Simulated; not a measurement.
# B_i (4-fold void) in MgB2C2 (Pnnm), charge +2, part 2 of 2

One charge state (+2) of a self-interstitial in MgB2C2 (Pnnm), run in a cell of 80 host atoms with 1 B put in.

Plane-wave PAW DFT, LDA; relaxation and single points of a defect supercell at fixed charge in a uniform background.

So far. Step 2 (Relaxation, LDA): Among the atoms that came to bonding distance: C56–B81 1.63 Å (from 2.04); B69–B81 1.82 Å (from 2.04); B71–B81 1.84 Å (from 2.04).

## 3. Levels and charges at this geometry

Level of this step: plane-wave PAW DFT, LDA; single point of a charged defect supercell on the structure relaxed with LDA.

This run also reports how far each state near the gap is spread, and the spin density at the nuclei.

File qp2_M1.point/input.yaml:

```yaml
crystal:
  checkpoint: "../qp2_M1.relax.run"
  host: checkpoint
total_charge: 2
basis:
  ecutwfc: 420
  xc_grid: 2
hamiltonian:
  xc: lda
kpoints:
  mp_grid: { grid: [1, 1, 1], shift: [0.25, 0.25, 0.25] }
magnetization:
  spin_polarized: true
  initial_magnetization: 1
  spin_locking: { lock_magnetization: hard }
scf:
  occupations: { method: fixed }
  max_iter: 80
output:
  forces: true
  eigenvalues: true
  charged_corrections:
    epsilon: [10.44, 6.47, 9.4]
    static_epsilon: [15.65, 10.18, 13.2]
    defect_position: [0.25, 0.75, 0.647256]
  eigenstates: { localisation: true }
  populations: true
  efg: {}
checkpoint:
  write: "../qp2_M1.point.run"
  compress: false
  write_wavefunctions: false
  write_every: 100000
```

Launch:

```sh
$ dft run input.yaml --threads 4 --pin off --max-ram 6594MiB --backend cpu --events-out ev --progress --plain --runs-dir out
```

Numbers of over 12 decimals in the logs are rounded to 6 here.

Log:

```text
[...]
crystal.checkpoint: the structure is that of <dir>, a `relax` run, at its step 15: its result, under lda at a charge of 2 e; 81 atoms read, 0 with a starting moment; no density is read with it (checkpoint.read); crystal.structure_sha256 for this input is
[...]
Crystal: 81 atoms, lattice volume = 711.194 Å³
Basis set: ecut = 420 eV, 13849 PW (Γ), exchange–correlation on 120×120×150 points (8 copies of the dense FFT grid, shifted against one another)
Bands: 274, of which v1, the nominal top of the filled ones, is band 193 counted from 1 (192 counted from 0)
Symmetry: 1 space group operations
[...]
k-points: 1
[...]
Starting moments: Σ|m| = 1 μB on 81 of 81 sites
[...]
SCF iter   1: F=—  HF=-43213.584201 eV  |F-HF|=—  |Δ(HF+E_count)|=         —  Δρ=5.97e-2 (↑5.88e-2 ↓5.97e-2)  dr2=1.21e2  dr2_m=5.81e-2  M=1.000 μB ∫|m|=1.003 μB  β_m=0.30  ethr=3.10e-3  ⟨swp⟩=5.0  Hψ=1825  notcnv=0  defer=154
[...]
SCF iter  11: F=-43171.072582 eV  HF=-43171.072582 eV  |F-HF|=9.52e-9  |Δ(HF+E_count)|=   4.37e-9  Δρ=6.48e-7 (↑6.48e-7 ↓6.38e-7)  dr2=1.66e-8  dr2_m=1.05e-11  M=1.000 μB ∫|m|=1.038 μB  ethr=2.60e-11  ⟨swp⟩=17.0  Hψ=3614  notcnv=0
SCF 1 converged in 11 iterations: F = -43171.072582 eV  dr2 = 1.66e-8
[...]
SCF converged after 11 iterations
Stability checked in part: among states of this total moment the steps that led to this state did not find it unstable. No probe was made; neither looks for a lower state of another moment (fixed_total_moment; see scf.lower_state_search)
Magnetization: 1.0000 μB (193.0000 up, 192.0000 down)
Absolute magnetization: 1.0387 μB (∫|ρ↑−ρ↓|, with the PAW one-centre terms)
[...]
Per-site moments (μB) at R_I (Å): [(0.000680361, 0.948159), (0.000875275, 0.948381), (0.000489525, 0.946600), [... 78 left out ...]
Free energy (F): -43171.072582 eV
[...]
Internal energy: -43171.072582 eV  (E = F + TS)
E sigma→0 (E₀):  -43171.072582 eV
Fermi energy:    8.528830 (↑ 8.528830, ↓ 8.132561) eV
[...]
--- Forces (eV/Å), atoms counted from 1 ---
  atom   1  Mg     0.00025235    -0.00061627    -0.00000161
  atom   2  Mg     0.00015033    -0.00075642    -0.00007435
  [... 46 atoms left out ...]
  atom  49  B      0.00106448    -0.00072938     0.00036362
  [... 1 atom left out ...]
  atom  51  B      0.00107345     0.00039146     0.00175069
  [... 2 atoms left out ...]
  atom  54  C      0.00167861    -0.00029824     0.00043079
  [... 1 atom left out ...]
  atom  56  C      0.00112375    -0.00154332    -0.00055290
  [... 7 atoms left out ...]
  atom  64  Mg     0.00050642     0.00025472    -0.00034298
  [... 4 atoms left out ...]
  atom  69  B      0.00035756     0.00135068     0.00119718
  [... 1 atom left out ...]
  atom  71  B      0.00088004    -0.00025218    -0.00133458
  [... 5 atoms left out ...]
  atom  77  C      0.00004424    -0.00027115    -0.00232399
  [... 1 atom left out ...]
  atom  79  C      0.00049300     0.00162183     0.00131840
  [... 1 atom left out ...]
  atom  81  B     -0.00083805     0.00056819     0.00041680
  max |Σ_I F_I| component: 2.23e-5 eV/Å
--- PAW observables at the nuclei: V_zz in 10²¹ V/m², potentials from the cell's mean, atoms counted from 1 ---
  [... 96 lines on atoms farther from the defect left out ...]
  atom  49  B  V_zz =    +3.022549   η = 0.3868   by run symmetry: allowed
            electrostatic potential = -325.104318 V   contact ρ = 476.252661 e/Å³   contact ρ_s (e/Å³): all electrons +0.029676, valence +0.034595
  [... 2 lines on atoms farther from the defect left out ...]
  atom  51  B  V_zz =    +3.015637   η = 0.3812   by run symmetry: allowed
[...]
atom  54  C  V_zz =    +1.845778   η = 0.5546   by run symmetry: allowed
[...]
atom  56  C  V_zz =    +1.820231   η = 0.6444   by run symmetry: allowed
[...]
atom  64  Mg V_zz =    +0.997306   η = 0.5197   by run symmetry: allowed
[...]
atom  69  B  V_zz =    +1.906598   η = 0.8653   by run symmetry: allowed
[...]
atom  71  B  V_zz =    +1.847811   η = 0.9066   by run symmetry: allowed
[...]
atom  77  C  V_zz =    +3.006149   η = 0.1901   by run symmetry: allowed
[...]
atom  79  C  V_zz =    +3.368914   η = 0.1554   by run symmetry: allowed
[...]
atom  81  B  V_zz =    +1.823016   η = 0.1040   by run symmetry: allowed
[...]
F Makov-Payne    = n/a  (the rows are of the electrons' constant alone; dft place-levels tells what screens the charge)
[...]
--- Band table (eV) ---
[...]
--- Löwdin populations: 81 sites ---
  site symbol       q [e]    m [muB]
     0     Mg      8.3025     0.0006
     1     Mg      8.3026     0.0002
  [... 46 atoms left out ...]
    48      B      3.0691     0.0082
  [... 1 atom left out ...]
    50      B      3.0689     0.0064
  [... 2 atoms left out ...]
    53      C      4.5483     0.0294
  [... 1 atom left out ...]
    55      C      4.5430     0.0338
  [... 7 atoms left out ...]
    63     Mg      8.2967     0.0004
  [... 4 atoms left out ...]
    68      B      3.1075     0.0465
  [... 1 atom left out ...]
    70      B      3.1029     0.0578
  [... 5 atoms left out ...]
    76      C      4.5750     0.0912
  [... 1 atom left out ...]
    78      C      4.5481     0.0617
  [... 1 atom left out ...]
    80      B      2.8780     0.2068
  spilling = 0.004954 (of n_electrons = 385.000000)
```

Elapsed: 43 s, on 4 threads of Arm Neoverse V1, shared host; peak memory 2.1 GiB; 2.8 min of CPU time.

States next to the filling edge at the first k-point, on the run's own zero (eigenstates.tsv). The participation number counts the atoms that a state is spread over, of 81; bands count from 0.

```csv
spin,band,energy (eV),occupation,participation,largest share on,share
down,186,7.529,1.00,43.8,C76,0.06
down,187,7.605,1.00,43.0,C35,0.05
down,188,7.675,1.00,47.8,C14,0.04
down,189,7.749,1.00,60.8,C19,0.03
down,190,7.860,1.00,54.6,C15,0.04
down,191,8.133,1.00,52.2,C15,0.04
down,192,8.723,0.00,24.3,B81,0.14
down,193,9.597,0.00,40.3,B81,0.08
down,194,9.785,0.00,46.0,B67,0.07
down,195,9.919,0.00,44.9,B46,0.08
down,196,10.037,0.00,52.6,B48,0.05
up,187,7.590,1.00,42.4,C35,0.05
up,188,7.662,1.00,47.6,C39,0.04
up,189,7.734,1.00,60.6,C19,0.03
up,190,7.843,1.00,53.9,C15,0.04
up,191,8.118,1.00,52.0,C15,0.04
up,192,8.529,1.00,24.9,B81,0.14
up,193,9.555,0.00,38.2,B81,0.09
up,194,9.758,0.00,46.4,B67,0.06
up,195,9.892,0.00,43.6,B46,0.08
up,196,10.013,0.00,52.2,B48,0.05
up,197,10.280,0.00,55.0,B12,0.04
```

Under LDA at one point at (¼, ¼, ¼), the highest filled state is spin up, spread over 25 of 81 atoms, and the lowest empty one, 0.19 eV above it, is spin down, spread over 24 of 81 atoms.

Valence electrons by atom (Löwdin), nearest atoms first, with the excess over far atoms of the same element, which can also hold differences between inequivalent host sites (the log counts sites from 0):

```csv
atom,distance from the centre (Å),electrons,excess
B81,0.14,2.878,-0.247
C54,1.61,4.548,-0.078
C56,1.61,4.543,-0.083
B71,1.91,3.103,-0.022
B69,1.92,3.108,-0.018
B51,2.29,3.069,-0.056
B49,2.30,3.069,-0.056
C79,2.55,4.548,-0.078
```

The largest moments in the atoms' spheres: B81 0.08, C77 0.04, C79 0.02, C56 0.02, B71 0.02, C54 0.02 μB.

Contact couplings A = (2/3) μ0 ge μB gN μN ρs / (2S h), for each element's most abundant magnetic isotope:

```csv
atom,isotope,distance from the centre (Å),contact spin density (e/Å³),A (MHz)
B81,11B,0.14,0.233,49.4
B51,11B,2.29,0.0339,7.2
B49,11B,2.30,0.0297,6.3
B71,11B,1.91,-0.0163,-3.5
B68,11B,4.17,0.0163,3.5
C34,13C,3.54,0.0203,3.4
B69,11B,1.92,-0.0149,-3.2
B45,11B,2.73,-0.0127,-2.7
Mg64,25Mg,2.68,0.0613,-2.5
C76,13C,3.16,-0.0143,-2.4
```

From the caveats of place-levels on the LDA run of this state at one point at (¼, ¼, ¼), each cut to its opening words:

- charge +2 (1 μB): how wide its charge is, is not read beside other atoms or cores, and a band state would take no correction
- charge +2 (1 μB): a band-filling correction moves a carrier to the host's band edge, which changes its energy by -0.109 eV
- charge +2 (1 μB): its alignment with the host at atomic sites is doubtful: the mean over the far sites moves by -0.0764 eV from their farther parts to their nearer, more than [...]
- charge +2 (1 μB): the far atoms show a dipole or second moment of the defect's charge, for which the correction takes or leaves out 0.074 eV: further moments aren't read, and [...]
- charge +2 (1 μB): its displacements don't fall off away from the defect: farther atoms stand 0.077 Å off the host's places

## 4. Summary of results

```
charge                                                                 : +2
total moment                                                           : 1.00 μB, locked in the input
energy gained in the first finished relaxation of this state as set up : 7.24 eV, from the start as set up
largest displacement from the places given at the start                : 0.46 Å
neighbours of B81                                                      : C 1.63, C 1.64, B 1.82, B 1.84, B 2.39, B 2.41, C 2.45 Å
highest filled state at the first k-point                              : spin up, spread over 25 of 81 atoms
lowest empty state at the first k-point                                : 0.19 eV above it, spin down, spread over 24 of 81 atoms
```

**Reading.** At charge +2 the cell relaxes by 7.24 eV from its start (a figure that depends in part on that start) in its first finished relaxation; after the last one (LDA) atoms stand up to 0.46 Å from the places given at the start; at the first k-point the highest filled state is spread over 25 of 81 atoms and the lowest empty one lies 0.19 eV above it. place-levels (LDA) holds charge +2 at 1 μB, and puts (+3/+2) at -0.03 eV (with band filling) (no change of the lowest state) and (+2/+1) at -0.37 eV (with band filling) (no change of the lowest state) above the valence top, with a gap of 1.18 eV. The energy fell by 7.242 eV from the randomly displaced start; against the sites as typed, C56 ends farthest off, by 0.46 Å, once the mean shift is taken out. Under LDA at one point at (¼, ¼, ¼), the place-levels run that reads this state adds a band-filling term of -0.11 eV, which it does where it finds carriers beyond a band edge of the host. Under LDA the spin or a carrier reads as spread out; as far as it is, those hyperfine couplings shrink as the cell grows and aren't those of a centre alone. What this leaves open: one k-point off the zone centre stands for the whole zone; the images are only 8.4 Å apart; LDA makes the gap too small and tends to spread out bound carriers.

[Logs are printed without paths, hosts, clocks, repeated set-up lines and the standing remarks that a program may print on its own settings, such as how far it seeks lower states.]

[Hosts, paths, dates, database ids (printed as entryN), source tags and the programs' standing remarks are cut or masked in the printed files.]

[A defect's name tells the site on which it was built; relaxed atoms can leave that site.]

[For some hosts the program warned that the k-mesh of the response run may be too coarse for force constants and the static dielectric constant; such warnings are not shown here.]
